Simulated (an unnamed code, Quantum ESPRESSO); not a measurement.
## Quantum ESPRESSO and the unnamed code on the carriers of BeSe

Aim: do two plane-wave programs agree on the gap, masses and deformation potentials of BeSe?

Main program and level: Quantum ESPRESSO 7.5 and the unnamed code; DFT LDA, scalar-relativistic, plane waves, GBRV ultrasoft pseudopotentials, in the first sound run; inputs show where later runs differ.

The database entry behind the starting cell differs from later determinations by our own check (about 1.3 % short), so it need not match the best structure at ambient conditions.

## (1) The structure

Symmetry: F-43m, No. 216, cubic system. Conventional cell: a = 5.085 Å, b = 5.085 Å, c = 5.085 Å, α = 90.00°, β = 90.00°, γ = 90.00°. Nearest to Be lie 4 Se at 2.20 Å. Nearest to Se lie 4 Be at 2.20 Å. Farther neighbours and most contacts between anions are not listed.

Coordinates:

```cif
data_structure
_symmetry_space_group_name_H-M 'P 1'
_symmetry_Int_Tables_number 1
_cell_length_a 3.5953
_cell_length_b 3.5953
_cell_length_c 3.5953
_cell_angle_alpha 60.000
_cell_angle_beta 60.000
_cell_angle_gamma 60.000
_cell_volume 32.86
loop_
_atom_site_label
_atom_site_type_symbol
_atom_site_fract_x
_atom_site_fract_y
_atom_site_fract_z
_atom_site_occupancy
Be1 Be 0.00000 0.00000 0.00000 1
Se2 Se 0.25000 0.25000 0.25000 1
```

## (2) Ground state, Quantum ESPRESSO

The self-consistent density of the unstrained cell, on which its band runs build.

The input, scf.in:

```
&control
   calculation = 'scf'
   prefix = 'x'
   outdir = './tmp'
   pseudo_dir = './pseudo'
   tprnfor = .true.
   tstress = .true.
/
&system
   ibrav = 0
   nat = 2
   ntyp = 2
   ecutwfc = 45.0
   ecutrho = 270.0
   occupations = 'fixed'
   nbnd = 7
/
&electrons
   conv_thr = 1.0d-12
   mixing_beta = 0.7
   electron_maxstep = 100
/
ATOMIC_SPECIES
 Be      9.0122  Be.upf
 Se     78.9710  Se.upf
CELL_PARAMETERS angstrom
     0.000000000    2.542290231    2.542290231
     2.542290231    0.000000000    2.542290231
     2.542290231    2.542290231    0.000000000
ATOMIC_POSITIONS crystal
 Be     0.000000000   0.000000000   0.000000000
 Se     0.250000000   0.250000000   0.250000000
K_POINTS automatic
 8 8 8 0 0 0
```

On the command line:

```console
OMP_NUM_THREADS=1 mpirun -n 4 pw.x -nk 4 -in scf.in > scf.out
```

The log of the run:

```text
Program PWSCF v.7.5

     This program is part of the open-source Quantum ESPRESSO suite
     for quantum simulation of materials; please cite
         "P. Giannozzi et al., J. Phys.:Condens. Matter 21 395502 (2009);
         "P. Giannozzi et al., J. Phys.:Condens. Matter 29 465901 (2017);
         "P. Giannozzi et al., J. Chem. Phys. 152 154105 (2020);
     in publications or presentations arising from this work. More details at

     Message from routine setup:
     using ibrav=0 with symmetry is DISCOURAGED, use correct ibrav instead

     G-vector sticks info
     --------------------
     sticks:   dense  smooth     PW     G-vecs:    dense   smooth      PW
     Sum         847     583    187                16529     9185    1639

     Using Slab Decomposition

     bravais-lattice index     =            0
     lattice parameter (alat)  =       6.7942  a.u.
     unit-cell volume          =     221.7696 (a.u.)^3
     number of atoms/cell      =            2
     number of atomic types    =            2
     number of electrons       =        10.00
     number of Kohn-Sham states=            7
     kinetic-energy cutoff     =      45.0000  Ry
     charge density cutoff     =     270.0000  Ry
     scf convergence threshold =      1.0E-12
     mixing beta               =       0.7000
     number of iterations used =            8  plain     mixing
     Exchange-correlation= SLA  PZ   NOGX NOGC
                           (   1   1   0   0   0   0   0)

     celldm(1)=   6.794210  celldm(2)=   0.000000  celldm(3)=   0.000000
     celldm(4)=   0.000000  celldm(5)=   0.000000  celldm(6)=   0.000000

     crystal axes: (cart. coord. in units of alat)
               a(1) = (   0.000000   0.707107   0.707107 )
               a(2) = (   0.707107   0.000000   0.707107 )
               a(3) = (   0.707107   0.707107   0.000000 )

     reciprocal axes: (cart. coord. in units 2 pi/alat)
               b(1) = ( -0.707107  0.707107  0.707107 )
               b(2) = (  0.707107 -0.707107  0.707107 )
               b(3) = (  0.707107  0.707107 -0.707107 )

     PseudoPot. # 1 for Be read from file:
     ./pseudo/Be.upf
     Pseudo is Ultrasoft, Zval =  4.0
     Using radial grid of  769 points,  6 beta functions with:
                l(1) =   0
                l(2) =   0
                l(3) =   0
                l(4) =   1
                l(5) =   1
                l(6) =   2
     Q(r) pseudized with 10 coefficients,  rinner =    1.000   1.000   1.000
                                                       1.000   1.000

     PseudoPot. # 2 for Se read from file:
     ./pseudo/Se.upf
     Pseudo is Ultrasoft + core correction, Zval =  6.0
     Using radial grid of  877 points,  6 beta functions with:
                l(1) =   0
                l(2) =   0
                l(3) =   1
                l(4) =   1
                l(5) =   2
                l(6) =   2
     Q(r) pseudized with  8 coefficients,  rinner =    1.300   1.300   1.300
                                                       1.300   1.300

     atomic species   valence    mass     pseudopotential
     Be                4.00     9.01220     Be( 1.00)
     Se                6.00    78.97100     Se( 1.00)

     24 Sym. Ops. (no inversion) found

   Cartesian axes

     site n.     atom                  positions (alat units)
         1        Be     tau(   1) = (   0.0000000   0.0000000   0.0000000  )
         2        Se     tau(   2) = (   0.3535534   0.3535534   0.3535534  )

     number of k points=    29
                       cart. coord. in units 2pi/alat
        k(    1) = (   0.0000000   0.0000000   0.0000000), wk =   0.0039062
        k(    2) = (   0.0883883   0.0883883  -0.0883883), wk =   0.0312500
        k(    3) = (   0.1767767   0.1767767  -0.1767767), wk =   0.0312500
        k(    4) = (   0.2651650   0.2651650  -0.2651650), wk =   0.0312500
        k(    5) = (  -0.3535534  -0.3535534   0.3535534), wk =   0.0156250
        k(    6) = (   0.1767767   0.0000000   0.0000000), wk =   0.0234375
        k(    7) = (   0.2651650   0.0883883  -0.0883883), wk =   0.0937500
        k(    8) = (   0.3535534   0.1767767  -0.1767767), wk =   0.0937500
        k(    9) = (  -0.2651650  -0.4419417   0.4419417), wk =   0.0937500
        k(   10) = (  -0.1767767  -0.3535534   0.3535534), wk =   0.0937500
        k(   11) = (  -0.0883883  -0.2651650   0.2651650), wk =   0.0937500
        k(   12) = (   0.0000000  -0.1767767   0.1767767), wk =   0.0468750
        k(   13) = (   0.3535534   0.0000000   0.0000000), wk =   0.0234375
        k(   14) = (   0.4419417   0.0883883  -0.0883883), wk =   0.0937500
        k(   15) = (  -0.1767767  -0.5303301   0.5303301), wk =   0.0937500
        k(   16) = (  -0.0883883  -0.4419417   0.4419417), wk =   0.0937500
[...]
k(   22) = (   0.3535534   0.1767767   0.0000000), wk =   0.0937500
        k(   23) = (  -0.2651650  -0.4419417   0.6187184), wk =   0.1875000
        k(   24) = (  -0.1767767  -0.3535534   0.5303301), wk =   0.0937500
        k(   25) = (  -0.1767767  -0.5303301   0.7071068), wk =   0.0937500
        k(   26) = (  -0.0883883  -0.4419417   0.6187184), wk =   0.1875000
        k(   27) = (   0.0000000  -0.3535534   0.5303301), wk =   0.0937500
        k(   28) = (  -0.7071068   0.1767767  -0.0000000), wk =   0.0468750
        k(   29) = (  -0.7071068   0.3535534   0.0000000), wk =   0.0234375

     Dense  grid:    16529 G-vectors     FFT dimensions: (  36,  36,  36)

     Smooth grid:     9185 G-vectors     FFT dimensions: (  30,  30,  30)

     Initial potential from superposition of free atoms

     starting charge       9.9998, renormalised to      10.0000
     Starting wfcs are    9 randomized atomic wfcs

     per-process dynamical memory:    17.8 Mb

     Self-consistent Calculation

     iteration #  1     ecut=    45.00 Ry     beta= 0.70
     Davidson diagonalization with overlap
     ethr =  1.00E-02,  avg # of iterations =  2.9

     Threshold (ethr) on eigenvalues was too large:
     Diagonalizing with lowered threshold

     Davidson diagonalization with overlap
     ethr =  3.42E-04,  avg # of iterations =  1.8

     total energy              =     -71.30030113 Ry
     estimated scf accuracy    <       0.03599195 Ry

     iteration #  2     ecut=    45.00 Ry     beta= 0.70
     Davidson diagonalization with overlap
     ethr =  3.60E-04,  avg # of iterations =  1.2

     total energy              =     -71.30259325 Ry
     estimated scf accuracy    <       0.00093489 Ry

     iteration #  3     ecut=    45.00 Ry     beta= 0.70
     Davidson diagonalization with overlap
     ethr =  9.35E-06,  avg # of iterations =  5.3

     total energy              =     -71.30276612 Ry
     estimated scf accuracy    <       0.00004025 Ry

     iteration #  4     ecut=    45.00 Ry     beta= 0.70
     Davidson diagonalization with overlap
     ethr =  4.02E-07,  avg # of iterations =  4.7

     total energy              =     -71.30279127 Ry
     estimated scf accuracy    <       0.00000309 Ry

     iteration #  5     ecut=    45.00 Ry     beta= 0.70
     Davidson diagonalization with overlap
     ethr =  3.09E-08,  avg # of iterations =  5.1

     total energy              =     -71.30279505 Ry
     estimated scf accuracy    <       0.00000003 Ry

     iteration #  6     ecut=    45.00 Ry     beta= 0.70
     Davidson diagonalization with overlap
     ethr =  3.01E-10,  avg # of iterations =  8.9

     total energy              =     -71.30279523 Ry
     estimated scf accuracy    <          2.4E-09 Ry

     iteration #  7     ecut=    45.00 Ry     beta= 0.70
     Davidson diagonalization with overlap
     ethr =  2.37E-11,  avg # of iterations =  4.5

     total energy              =     -71.30279524 Ry
     estimated scf accuracy    <          1.7E-10 Ry

     iteration #  8     ecut=    45.00 Ry     beta= 0.70
     Davidson diagonalization with overlap
     ethr =  1.70E-12,  avg # of iterations =  4.8

     End of self-consistent calculation

          k = 0.0000 0.0000 0.0000 (  1139 PWs)   bands (ev):

   -92.2814  -8.4724   5.5964   5.5964   5.5964  10.0196  10.5383

          k = 0.0884 0.0884-0.0884 (  1137 PWs)   bands (ev):

   -92.2814  -8.3119   4.2238   5.3711   5.3711  10.1460  10.9045

          k = 0.1768 0.1768-0.1768 (  1131 PWs)   bands (ev):

   -92.2814  -7.8737   2.0501   4.9337   4.9337  10.0826  11.4659

          k = 0.2652 0.2652-0.2652 (  1143 PWs)   bands (ev):

   -92.2814  -7.3286   0.3287   4.5882   4.5882  10.0065  11.5650

          k =-0.3536-0.3536 0.3536 (  1158 PWs)   bands (ev):

   -92.2814  -7.0521  -0.3541   4.4631   4.4631   9.9751  11.5061

          k = 0.1768 0.0000 0.0000 (  1151 PWs)   bands (ev):

   -92.2814  -8.2584   4.4463   4.9417   4.9417   9.9698  11.4472

          k = 0.2652 0.0884-0.0884 (  1130 PWs)   bands (ev):

   -92.2814  -7.9115   2.7052   4.4366   4.6325  10.0631  11.5529

          k = 0.3536 0.1768-0.1768 (  1119 PWs)   bands (ev):

   -92.2813  -7.3903   0.9144   4.1340   4.1362  10.2594  11.7035

          k =-0.2652-0.4419 0.4419 (  1133 PWs)   bands (ev):

   -92.2813  -6.9941  -0.1047   3.6990   4.1340  10.3537  11.6267

          k =-0.1768-0.3536 0.3536 (  1131 PWs)   bands (ev):

   -92.2814  -7.0881   0.1186   3.5156   4.4199  10.5497  11.6990

          k =-0.0884-0.2652 0.2652 (  1124 PWs)   bands (ev):

   -92.2813  -7.5731   1.4466   3.6771   4.8985  10.7162  11.6525

          k = 0.0000-0.1768 0.1768 (  1151 PWs)   bands (ev):

   -92.2814  -8.0577   3.1609   4.3264   5.3386  10.5755  11.0618

          k = 0.3536 0.0000 0.0000 (  1118 PWs)   bands (ev):

   -92.2813  -7.6737   2.5730   3.8573   3.8573   9.2280  11.3647

          k = 0.4419 0.0884-0.0884 (  1128 PWs)   bands (ev):

   -92.2813  -7.2424   1.4099   3.2593   3.5069   9.2732  11.2361

          k =-0.1768-0.5303 0.5303 (  1128 PWs)   bands (ev):

   -92.2813  -6.8381   0.4941   2.4881   3.4942   9.5441  12.7060

          k =-0.0884-0.4419 0.4419 (  1135 PWs)   bands (ev):

   -92.2813  -6.7802   0.4011   2.0138   3.8183   9.9635  13.5835

          k = 0.0000-0.3536 0.3536 (  1125 PWs)   bands (ev):

[...]
k = 0.5303-0.0000 0.0000 (  1126 PWs)   bands (ev):

[...]
k =-0.0884-0.6187 0.6187 (  1131 PWs)   bands (ev):

[...]
k = 0.0000-0.5303 0.5303 (  1136 PWs)   bands (ev):

[...]
k =-0.7071 0.0000 0.0000 (  1138 PWs)   bands (ev):

[...]
k = 0.3536 0.1768 0.0000 (  1117 PWs)   bands (ev):

   -92.2813  -7.5177   1.7989   3.2891   4.3625  10.3029  12.0240

          k =-0.2652-0.4419 0.6187 (  1133 PWs)   bands (ev):

   -92.2813  -7.0419   0.6830   2.7226   3.8690  10.8021  11.6400

          k =-0.1768-0.3536 0.5303 (  1128 PWs)   bands (ev):

   -92.2813  -6.8086   0.1646   2.6149   3.6180  10.9697  11.3309

          k =-0.1768-0.5303 0.7071 (  1129 PWs)   bands (ev):

   -92.2813  -6.8670   0.9025   2.5382   3.0284   9.5856  11.1394

          k =-0.0884-0.4419 0.6187 (  1133 PWs)   bands (ev):

   -92.2813  -6.6219   0.7260   1.7634   2.8381  10.2415  12.5243

          k = 0.0000-0.3536 0.5303 (  1126 PWs)   bands (ev):

   -92.2813  -6.7055   0.7958   1.6071   3.2358  10.8504  12.3644

          k =-0.7071 0.1768-0.0000 (  1134 PWs)   bands (ev):

   -92.2813  -6.5487   0.5893   2.2926   2.4127   9.2428  10.7903

          k =-0.7071 0.3536 0.0000 (  1124 PWs)   bands (ev):

   -92.2813  -6.5283   1.0859   1.5652   2.0962  11.6571  12.7106

     highest occupied, lowest unoccupied level (ev):     5.5964    7.9881

!    total energy              =     -71.30279524 Ry
     estimated scf accuracy    <          7.2E-13 Ry

     The total energy is the sum of the following terms:
     one-electron contribution =     -15.95432048 Ry
     hartree contribution      =       7.66133800 Ry
     xc contribution           =     -34.19087363 Ry
     ewald contribution        =     -28.81893912 Ry

     convergence has been achieved in   8 iterations

     Forces acting on atoms (cartesian axes, Ry/au):

     atom    1 type  1   force =    -0.00000000    0.00000000    0.00000000
     atom    2 type  2   force =     0.00000000    0.00000000    0.00000000

     Total force =     0.000000     Total SCF correction =     0.000000

     Computing stress (Cartesian axis) and pressure

          total   stress  (Ry/bohr**3)                   (kbar)     P=        0.04
   0.00000025   0.00000000   0.00000000            0.04        0.00        0.00
   0.00000000   0.00000025   0.00000000            0.00        0.04        0.00
   0.00000000   0.00000000   0.00000025            0.00        0.00        0.04

     Writing all to output data dir ./tmp/x.save/ :
     XML data file, charge density, pseudopotentials, collected wavefunctions

   JOB DONE.
```

Elapsed: 2.9 s, on 4 MPI ranks of Arm Neoverse V1, shared host; peak memory 0.08 GiB; 11 s of CPU time.

Numbers from this step:

| Property | Result |
| --- | --- |
| free energy | -970.1240 eV |
| energy per atom | -485.0620 eV |
| volume per atom | 16.43 Å³ |
| pressure | 0.004 GPa |
| gap on the ground-state mesh | 2.392 eV |

At this level the gap is 2.39 eV on the k-mesh of the self-consistent run, which can miss the band edges.

(Continued in part 2 of 4.)

[Launcher and loader lines and one remark on files are left out of these logs.]

[Logs are printed without paths, hosts, clocks, repeated set-up lines and the standing remarks that a program may print on its own settings, such as how far it seeks lower states.]

[Hosts, paths, dates, database ids (printed as entryN), source tags and the programs' standing remarks are cut or masked in the printed files.]
